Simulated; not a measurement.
**Optical spectrum of Te2Pt (Moncheite), level by level**

Settings are changed, step by step, from a base run on Te2Pt (Moncheite). The cell comes from an older database entry, whose edges can differ from later determinations, mostly by under a per cent.

Program: an electronic-structure code. Level of theory: DFT, PBE, plane-wave PAW, default files, scalar-relativistic, independent-particle optical response without local fields. Results are calculated unless marked as measured.

The database entry behind the starting cell differs from later determinations by our own check (about 0.4 % short, ideal inner coordinate), so it need not match the best structure at ambient conditions.

### 1. Set-up

It takes space group P-3m1 (No. 164, trigonal). The conventional cell has a = 4.010 Å, b = 4.010 Å, c = 5.201 Å, α = 90.00°, β = 90.00°, γ = 120.00°. Nearest to Pt lie 6 Te at 2.66 Å. Nearest to Te lie 3 Pt at 2.66 Å. Farther neighbours and most contacts between anions are not listed.

### 2. Spectrum

The spectrum is a sum over vertical transitions between filled and empty bands at the fixed density, so many empty bands are needed.

The input, input.yaml:

```yaml
crystal:
  lattice:
    - [4.01, 0.0, 0.0]
    - [-2.005, 3.4727618692, 0.0]
    - [0.0, 0.0, 5.201]
  atoms:
    - { symbol: Pt, position: [0.0, 0.0, 0.0] }
    - { symbol: Te, position: [0.6666666667, 0.3333333333, 0.75] }
    - { symbol: Te, position: [0.3333333333, 0.6666666667, 0.25] }
kpoints:
  mp_grid: { grid: [9, 9, 6] }
scf:
  occupations: { method: fermi_dirac, width: 0.05 }
hamiltonian:
  xc: pbe
  pseudopotentials: { kind: paw }
output:
  optics:
    e_range: [0, 20]
    de: 0.05
    sigma: 0.15
    drude_damping: 0.1
    nscf_kmesh: { grid: [12, 12, 7] }
    bands: { spectra_wanted_up_to: 20 }
```

Command:

```
dft run input.yaml --threads 4 --pin off --max-ram 8192MiB --backend cpu --events-out ev --progress --plain --runs-dir out
```

Numbers of over 12 decimals in the logs are rounded to 6 here.

Output:

```text
[...]
Crystal: 3 atoms, lattice volume = 72.428 Å³
Basis set: ecut = 420 eV, 1409 PW (Γ)
Bands: 30, of which v1, the nominal top of the filled ones, is band 25 counted from 1 (24 counted from 0)
[...]
Space group: P-3m1 (ITA 164), of the structure as read, at distance tolerance 4.2e-5 Å
k-points: 62 of 486
[...]
SCF 1 converged in 8 iterations: F = -26483.956090 eV  dr2 = 3.73e-12
[...]
SCF converged after 8 iterations
Free energy (F): -26483.956090 eV
[...]
Fermi energy:    14.156572 eV
[...]
(head of the table of spectra)
# intraband_term = drude
# n_periodic_directions = 3
# eps1_interband_at_0(xx yy zz xy xz yz) = 85.447517 85.447517 70.457155 0.000000 0.000000 0.000000
# eps1_interband_at_0_completed(xx yy zz) = 85.527034 85.527034 70.536112
# k_sum = mesh_cells
# eps2_relative_error = 0.0008
# drude_weight_relative_error = 0.0015
# eps1_interband_at_0_relative_error = 0.0067
# f_sum_interband_n_eff(xx yy zz) = 36.911466 36.911466 37.058902
# f_sum_interband_n_eff_momentum_only(xx yy zz) = 19.383220 19.383220 19.445198
# fermi_ev = 14.162258
# fermi_mp_grid = 12 12 7
# fermi_mp_shift = 0 0 0
# occupation_method = fermi_dirac
# smearing_width_ev = 5e-2
# drude_damping_ev = 1e-1
# drude_plasma_energy_squared_ev2(xx yy zz xy xz yz) = 18.709660 18.709660 16.283777 -0.000000 -0.000000 0.000000
# drude_plasma_energy_ev(xx yy zz) = 4.325466 4.325466 4.035316
# f_sum_intraband_n_eff(xx yy zz) = 0.982783 0.982783 0.855356
# f_sum_n_eff(xx yy zz) = 37.894249 37.894249 37.914258 of n_electrons = 50.000000
```

Elapsed: 7.1 min, on 4 threads of Intel Xeon Platinum 8488C (Sapphire Rapids), shared host; peak memory 1.9 GiB.

Numbers from this step:

```
main peak of the optical conductivity above 1 eV, first axis : 1.704 eV
Drude plasma energy, first axis                              : 4.325 eV
bands summed                                                 : 68
spectra valid up to                                          : 29.83 eV
program's estimate of the k-sum error in Im epsilon          : 0.08 %
electrons in the f-sum                                       : 37.89
```

The Im ε has structure finer than the step of the table below, so its rows give means over 1 eV, whole bins alone (the curve runs from 0.3 to 20 eV). Peaks (eV: height): E ∥ x or y 0.8: 54.7; E ∥ z 2.2: 27.4, 4.5: 9.32.

Table of Im ε by photon energy; means over each step:

| photon energy (eV) | E ∥ x or y | E ∥ z |
| --- | --- | --- |
| 1 | 44.8 | 25.3 |
| 2 | 29.9 | 24.3 |
| 3 | 11.1 | 13.4 |
| 4 | 7.33 | 6.80 |
| 5 | 7.08 | 7.44 |
| 6 | 7.18 | 5.78 |
| 7 | 6.21 | 3.59 |
| 8 | 3.70 | 4.00 |
| 9 | 3.22 | 4.29 |
| 10 | 3.67 | 3.57 |
| 11 | 2.79 | 2.87 |
| 12 | 2.08 | 2.29 |
| 13 | 1.71 | 2.05 |
| 14 | 1.40 | 1.68 |
| 15 | 1.12 | 1.39 |
| 16 | 0.962 | 1.21 |
| 17 | 0.737 | 0.949 |
| 18 | 0.618 | 0.742 |
| 19 | 0.510 | 0.635 |

### 3. Functional LDA

The cell stays as it is, so only the potential changes with the functional.

This step: DFT, LDA, plane-wave PAW, default files, scalar-relativistic, independent-particle optical response without local fields.

Changes to input.yaml since step 2:

```diff
@@ -14,3 +14,3 @@
 hamiltonian:
-  xc: pbe
+  xc: lda
   pseudopotentials: { kind: paw }
```

Output:

```text
[...]
Crystal: 3 atoms, lattice volume = 72.428 Å³
Basis set: ecut = 420 eV, 1409 PW (Γ)
Bands: 30, of which v1, the nominal top of the filled ones, is band 25 counted from 1 (24 counted from 0)
[...]
k-points: 62 of 486
[...]
SCF 1 converged in 9 iterations: F = -25900.607100 eV  dr2 = 2.16e-13
[...]
SCF converged after 9 iterations
Free energy (F): -25900.607100 eV
[...]
Fermi energy:    13.788922 eV
[...]
(head of the table of spectra)
# intraband_term = drude
# n_periodic_directions = 3
[...]
# eps1_interband_at_0_completed(xx yy zz) = 89.547249 89.547249 72.917344
# k_sum = mesh_cells
# eps2_relative_error = 0.0008
# drude_weight_relative_error = 0.0020
# eps1_interband_at_0_relative_error = 0.0073
# f_sum_interband_n_eff(xx yy zz) = 36.994844 36.994844 37.165503
# f_sum_interband_n_eff_momentum_only(xx yy zz) = 19.377772 19.377772 19.453362
# fermi_ev = 13.795158
# fermi_mp_grid = 12 12 7
# fermi_mp_shift = 0 0 0
# occupation_method = fermi_dirac
# smearing_width_ev = 5e-2
# drude_damping_ev = 1e-1
[...]
# drude_plasma_energy_ev(xx yy zz) = 4.413758 4.413758 4.078612
# f_sum_intraband_n_eff(xx yy zz) = 1.023314 1.023314 0.873809
# f_sum_n_eff(xx yy zz) = 38.018158 38.018158 38.039312 of n_electrons = 50.000000
```

Wall time 6.9 min (4 threads); peak memory 1.9 GiB; 27 min of CPU time.

Numbers from this step:

| Quantity | Value |
| --- | --- |
| main peak of the optical conductivity above 1 eV, first axis | 1.684 eV |
| Drude plasma energy, first axis | 4.414 eV |
| spectra valid up to | 29.80 eV |
| electrons in the f-sum | 38.02 |

The Im ε, E ∥ x or y has structure finer than the step of the table below, so its rows give means over 0.5 eV, whole bins alone (the curve runs from 0.3 to 20 eV). Peaks (eV: height): base run 0.80: 54.7; functional LDA 0.75: 56.3.

The runs together, line E ∥ x or y. The Im ε, E ∥ x or y by photon energy; means over each step:

| photon energy (eV) | base run | functional LDA |
| --- | --- | --- |
| 1.0 | 46.1 | 45.8 |
| 1.5 | 38.1 | 38.6 |
| 2.0 | 29.9 | 30.0 |
| 2.5 | 18.7 | 18.3 |
| 3.0 | 10.4 | 10.2 |
| 3.5 | 7.36 | 7.37 |
| 4.0 | 7.19 | 7.40 |
| 4.5 | 7.93 | 7.95 |
| 5.0 | 6.86 | 7.01 |
| 5.5 | 6.83 | 6.89 |
| 6.0 | 7.41 | 7.50 |
| 6.5 | 6.75 | 6.68 |
| 7.0 | 6.49 | 6.43 |
| 7.5 | 4.93 | 4.71 |
| 8.0 | 3.55 | 3.41 |
| 8.5 | 3.12 | 3.04 |
| 9.0 | 3.22 | 3.14 |
| 9.5 | 3.48 | 3.43 |
| 10.0 | 3.85 | 3.87 |
| 10.5 | 3.29 | 3.27 |
| 11.0 | 2.79 | 2.73 |
| 11.5 | 2.37 | 2.33 |
| 12.0 | 2.06 | 2.03 |
| 12.5 | 1.90 | 1.88 |
| 13.0 | 1.74 | 1.74 |
| 13.5 | 1.45 | 1.45 |
| 14.0 | 1.41 | 1.40 |
| 14.5 | 1.28 | 1.28 |
| 15.0 | 1.11 | 1.12 |
| 15.5 | 1.03 | 1.03 |
| 16.0 | 0.962 | 0.973 |
| 16.5 | 0.867 | 0.878 |
| 17.0 | 0.716 | 0.727 |
| 17.5 | 0.676 | 0.685 |
| 18.0 | 0.620 | 0.627 |
| 18.5 | 0.542 | 0.544 |
| 19.0 | 0.511 | 0.515 |
| 19.5 | 0.505 | 0.509 |

The conductivity's main peak above 1 eV goes from 1.70 to 1.68 eV and the Drude plasma energy along the first axis goes from 4.33 to 4.41 eV, at about the same cost.

### 4. Outcome

```json
{
  "main peak of the optical conductivity above 1 eV, first axis": "1.70 eV",
  "Drude plasma energy, first axis": "4.33 eV"
}
```

The Drude plasma energy along the first axis moves in “functional LDA” (+2 %). Along x the bare Drude plasma energy is 4.3 eV; Re ε first rises through zero at 0.56 eV, far lower, because interband transitions screen the carriers. Im ε is 45 there, so the loss peak at that energy is weak. In the base run ε includes the program's bounded estimate of what the bands above those summed add. The carriers' damping of 0.1 eV is typed, not computed; at 0.8 eV the carriers give 7 % of Im ε along the first axis; the rest comes from the sum over bands, which at low energy also holds close bands and the noise of the mesh. Spin-orbit coupling is left out although heavy atoms are present. The Fermi-Dirac width of 0.05 eV acts as an electron temperature of 580 K in the carriers' term.

[Logs are printed without paths, hosts, clocks, repeated set-up lines and the standing remarks that a program may print on its own settings, such as how far it seeks lower states.]

[Hosts, paths, dates, database ids (printed as entryN), source tags and the programs' standing remarks are cut or masked in the printed files.]
